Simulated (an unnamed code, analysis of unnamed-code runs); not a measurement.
# Migration in GaBO3 (R-3c): V_B hop (3.5 Å), charge −3, part 3 of 3

Aim: the barrier of one jump in GaBO3 (R-3c) at charge −3: V_B hop (3.5 Å). The model is a cell of 80 host atoms with 1 B taken out; B is the atom that moves.

unnamed code; plane-wave PAW DFT, PBEsol; nudged elastic band between two relaxed defect structures at fixed charge in a uniform background.

So far, barrier forward (eV): step 4 (nudged elastic band, charge −3, PBEsol) 3.08; step 6 (barrier from single points, PBEsol, denser k-mesh) 3.14.

### Step 7. Single point at the start point, LDA

Three single points with LDA show how much the barrier depends on that choice; lattice and path are kept. The start is shown; top and end are run alike.

This step: plane-wave PAW DFT, LDA; single point of a defect supercell on a structure of the PBEsol path.

qm3.start.lda/input.yaml reads:

```yaml
crystal:
  lattice:
    - [4.58490471, 2.64709597, 9.44984594]
    - [-4.58490471, 2.64709597, 9.44984594]
    - [0.0, -5.29419194, 9.44984594]
  atoms:
    - { symbol: Ga, position: [0.24886866, 0.25137487, 0.24693342] }
    - { symbol: Ga, position: [-0.00150402, 0.00098488, 0.00301216] }
[... 1 atom line left out ...]
    - { symbol: B, position: [0.37581814, 0.37398944, 0.37449859] }
[... 14 atom lines left out ...]
    - { symbol: O, position: [0.2247187, 0.37469058, 0.52539322] }
[... 1 atom line left out ...]
    - { symbol: Ga, position: [0.26554551, 0.75139154, 0.24251108] }
[... 3 atom lines left out ...]
    - { symbol: O, position: [0.45513583, 0.79470609, 0.12505277] }
[... 1 atom line left out ...]
    - { symbol: O, position: [0.27803123, 0.62503747, 0.47174945] }
    - { symbol: O, position: [0.37230888, 0.52353334, 0.22436872] }
[... 12 atom lines left out ...]
    - { symbol: Ga, position: [0.74236642, 0.26576477, 0.25132189] }
[... 4 atom lines left out ...]
    - { symbol: O, position: [0.62487281, 0.45535782, 0.29464267] }
[... 2 atom lines left out ...]
    - { symbol: O, position: [0.72420827, 0.37253041, 0.02346812] }
    - { symbol: O, position: [0.52320761, 0.22107603, 0.37462758] }
[... 11 atom lines left out ...]
    - { symbol: Ga, position: [0.50142065, 0.50166242, 0.00158342] }
[... 8 atom lines left out ...]
    - { symbol: Ga, position: [0.50727145, 0.49873716, 0.48422107] }
[... 7 atom lines left out ...]
    - { symbol: O, position: [0.5232959, 0.72444873, 0.87247299] }
total_charge: -3
basis:
  ecutwfc: 420
  xc_grid: 2
hamiltonian:
  xc: lda
kpoints:
  mp_grid: { grid: [1, 1, 1], shift: [0.25, 0.25, 0.25] }
scf:
  occupations: { method: fixed }
  max_iter: 100
output:
  forces: true
  eigenvalues: true
checkpoint:
  write: "../qm3.start.lda.run"
  compress: false
  write_wavefunctions: false
  write_every: 100000
```

The run is started by

```bash
$ dft run input.yaml --threads 32 --pin off --max-ram 84787MiB --backend cuda --events-out ev --progress --plain --runs-dir out --max-vram 78GiB
```

Numbers of over 12 decimals in the logs are rounded to 6 here.

The log of the run:

```text
[...]
Crystal: 79 atoms, lattice volume = 688.139 Å³
Basis set: ecut = 420 eV, 13447 PW (Γ), exchange–correlation on 150×150×150 points (8 copies of the dense FFT grid, shifted against one another)
Bands: 351, of which v1, the nominal top of the filled ones, is band 272 counted from 1 (271 counted from 0)
[...]
k-points: 1
[...]
SCF iter   1: F=—  HF=-88232.965453 eV  |F-HF|=—  |Δ(HF+E_count)|=         —  Δρ=3.23e-2  dr2=5.00e0  ethr=1.77e-3  ⟨swp⟩=5.0  Hψ=1096  notcnv=0  defer=77
[...]
SCF iter   2: F=—  HF=-88231.354598 eV  |F-HF|=—  |Δ(HF+E_count)|=    1.61e0  Δρ=9.24e-3  dr2=4.50e-1  ethr=9.19e-4  ⟨swp⟩=2.0  Hψ=630  notcnv=0  defer=77
[...]
SCF iter   8: F=—  HF=-88231.138907 eV  |F-HF|=—  |Δ(HF+E_count)|=   1.06e-3  Δρ=2.01e-5  dr2=2.55e-6  ethr=5.23e-9  ⟨swp⟩=2.0  Hψ=505  notcnv=0  defer=35
SCF iter   9: F=—  HF=-88231.138907 eV  |F-HF|=—  |Δ(HF+E_count)|=   6.97e-8  Δρ=1.01e-5  dr2=5.73e-7  ethr=4.69e-10  ⟨swp⟩=2.0  Hψ=552  notcnv=0  defer=35
[...]
SCF 1 converged in 10 iterations: F = -88231.138907 eV  dr2 = 2.60e-8
[...]
SCF converged after 10 iterations
[...]
--- Band table (eV) ---
[...]
```

Run time: 1.4 s. Hardware: 1 × NVIDIA GB200 with 32 threads of Arm Neoverse V2, shared host; peak memory 1.3 GiB; 3.6 s of CPU time.

Numbers from this step:

- free energy: -88231.1389 eV

### Step 8. Barrier from single points, LDA

Analysis of the runs above: barrier from LDA single points on the PBEsol path.

It gives:

| Quantity | Value |
| --- | --- |
| barrier forward | 3.070 eV |
| barrier backward | 3.070 eV |
| end less start | -1.81e-4 eV |

This gives 3.070 eV against the band's 3.085 eV.

### Step 9. Single point at the top of the path, PBEsol

A single point at the top of the band gives the levels near the gap and the populations there.

This step: plane-wave PAW DFT, PBEsol; single point of a defect supercell on a structure of the PBEsol path.

qm3.top.probe/input.yaml reads:

```yaml
crystal:
  lattice:
    - [4.58490471, 2.64709597, 9.44984594]
    - [-4.58490471, 2.64709597, 9.44984594]
    - [0.0, -5.29419194, 9.44984594]
  atoms:
    - { symbol: Ga, position: [0.25052032, 0.25137776, 0.24912544] }
    - { symbol: Ga, position: [0.000755, 0.00023671, -0.00409186] }
[... 1 atom line left out ...]
    - { symbol: B, position: [0.50048406, 0.50016647, 0.24897165] }
[... 14 atom lines left out ...]
    - { symbol: O, position: [0.21289002, 0.36611727, 0.54312462] }
[... 1 atom line left out ...]
    - { symbol: Ga, position: [0.23786921, 0.78014634, 0.23945467] }
[... 3 atom lines left out ...]
    - { symbol: O, position: [0.44665331, 0.79138908, 0.13237647] }
[... 1 atom line left out ...]
    - { symbol: O, position: [0.28125037, 0.62563032, 0.47067301] }
    - { symbol: O, position: [0.38693609, 0.54865593, 0.20323373] }
[... 12 atom lines left out ...]
    - { symbol: Ga, position: [0.76208872, 0.21991288, 0.2600852] }
[... 4 atom lines left out ...]
    - { symbol: O, position: [0.61302527, 0.45180759, 0.29588311] }
[... 2 atom lines left out ...]
    - { symbol: O, position: [0.71835065, 0.3749448, 0.02872475] }
    - { symbol: O, position: [0.55322096, 0.20900602, 0.36679919] }
[... 11 atom lines left out ...]
    - { symbol: Ga, position: [0.5033949, 0.49985057, -0.00708779] }
[... 8 atom lines left out ...]
    - { symbol: Ga, position: [0.49628474, 0.50063081, 0.50622848] }
[... 7 atom lines left out ...]
    - { symbol: O, position: [0.52469177, 0.72426984, 0.86799362] }
total_charge: -3
basis:
  ecutwfc: 420
  xc_grid: 2
hamiltonian:
  xc: pbesol
kpoints:
  mp_grid: { grid: [1, 1, 1], shift: [0.25, 0.25, 0.25] }
scf:
  occupations: { method: fixed }
  max_iter: 100
output:
  forces: true
  eigenvalues: true
  eigenstates: { localisation: true }
  populations: true
  write_density: true
  write_potential: true
  volumetric_format: npy
  elf: true
checkpoint:
  write: "../qm3.top.probe.run"
  compress: false
  write_wavefunctions: false
  write_every: 100000
```

The log of the run:

```text
[...]
Crystal: 79 atoms, lattice volume = 688.139 Å³
Basis set: ecut = 420 eV, 13447 PW (Γ), exchange–correlation on 150×150×150 points (8 copies of the dense FFT grid, shifted against one another)
Bands: 351, of which v1, the nominal top of the filled ones, is band 272 counted from 1 (271 counted from 0)
[...]
k-points: 1
[...]
SCF iter   1: F=—  HF=-89115.873716 eV  |F-HF|=—  |Δ(HF+E_count)|=         —  Δρ=2.93e-2  dr2=3.83e0  ethr=1.77e-3  ⟨swp⟩=5.0  Hψ=1097  notcnv=0  defer=77
[...]
SCF iter   2: F=—  HF=-89114.589085 eV  |F-HF|=—  |Δ(HF+E_count)|=    1.28e0  Δρ=7.77e-3  dr2=3.44e-1  ethr=7.04e-4  ⟨swp⟩=2.0  Hψ=630  notcnv=0  defer=77
[...]
SCF iter   9: F=—  HF=-89114.430688 eV  |F-HF|=—  |Δ(HF+E_count)|=   7.77e-7  Δρ=9.44e-6  dr2=4.78e-7  ethr=3.85e-10  ⟨swp⟩=2.0  Hψ=553  notcnv=0  defer=73
SCF iter  10: F=-89114.430688 eV  HF=-89114.430688 eV  |F-HF|=2.31e-8  |Δ(HF+E_count)|=   3.07e-8  Δρ=1.90e-6  dr2=2.71e-8  ethr=1.84e-11  ⟨swp⟩=19.0  Hψ=2962  notcnv=0
SCF 1 converged in 10 iterations: F = -89114.430688 eV  dr2 = 2.71e-8
[...]
SCF converged after 10 iterations
[...]
--- Löwdin populations: 79 sites ---
[...]
spilling = 0.004764 (of n_electrons = 544.000000)
[...]
```

It took 1.8 s on 1 × NVIDIA GB200 with 32 threads; peak memory 1.4 GiB.

Numbers from this step:

- free energy: -89114.4307 eV

From eigenstates.tsv, first k-point; energies on the run's zero. The participation number counts the atoms that a state is spread over, of 79; bands count from 0.

```tsv
spin	band	energy (eV)	occupation	participation	largest share on	share
both	266	8.314	2.00	4.4	O50	0.34
both	267	8.347	2.00	3.9	O25	0.36
both	268	8.616	2.00	3.9	O76	0.36
both	269	8.671	2.00	3.6	O19	0.38
both	270	8.865	2.00	6.5	O19	0.24
both	271	8.920	2.00	5.8	O76	0.27
both	272	11.699	0.00	63.6	Ga31	0.03
both	273	12.188	0.00	61.9	Ga71	0.03
both	274	12.916	0.00	28.9	B4	0.12
both	275	13.157	0.00	46.4	Ga31	0.06
both	276	13.259	0.00	50.9	B14	0.05
```

Under PBEsol at one point at (¼, ¼, ¼), the highest filled state is spread over 6 of 79 atoms, and the lowest empty one, 2.78 eV above it, is spread over 64 of 79 atoms.

The distance between the highest filled and the lowest empty level goes from 2.31 eV at the start to 2.78 eV at the top.

### Step 10. What came out

```json
{
  "barrier forward": "3.08 eV (in doubt, see below)",
  "barrier backward": "3.08 eV",
  "end less start": "0.00 eV",
  "hop length": "3.55 Å",
  "band iterations, as the log counts them": "42",
  "barrier from single points, PBEsol, denser k-mesh": "3.14 eV (in doubt, see below)",
  "barrier from single points, LDA": "3.07 eV (in doubt, see below)"
}
```

The top of the band lies 3.08 eV above the start and 3.08 eV above the end, which are alike in energy and neighbours. In at least one step between neighbouring images a covalent bond changes partner or an atom goes far. The images sample such a step coarsely, so the top may lie higher. On the mesh of more k-points the top lies 3.14 eV above the start and 3.14 eV above the end, so the band's own sampling is not converged. At the top B4 stands 1.29 Å from its nearest O, 0.09 Å closer than at the start. Across functionals on this path (PBEsol 3.085 and LDA 3.070 eV) the forward values spread by 0.015 eV. The order of the top as a saddle was not checked for all atoms, so a bent path could be lower. No image-charge correction is applied; it largely cancels along a path if the charge stays localised alike. What this leaves open: one k-point off the zone centre stands for the whole zone.

[Logs are printed without paths, hosts, clocks, repeated set-up lines and the standing remarks that a program may print on its own settings, such as how far it seeks lower states.]

[Hosts, paths, dates, database ids (printed as entryN), source tags and the programs' standing remarks are cut or masked in the printed files.]
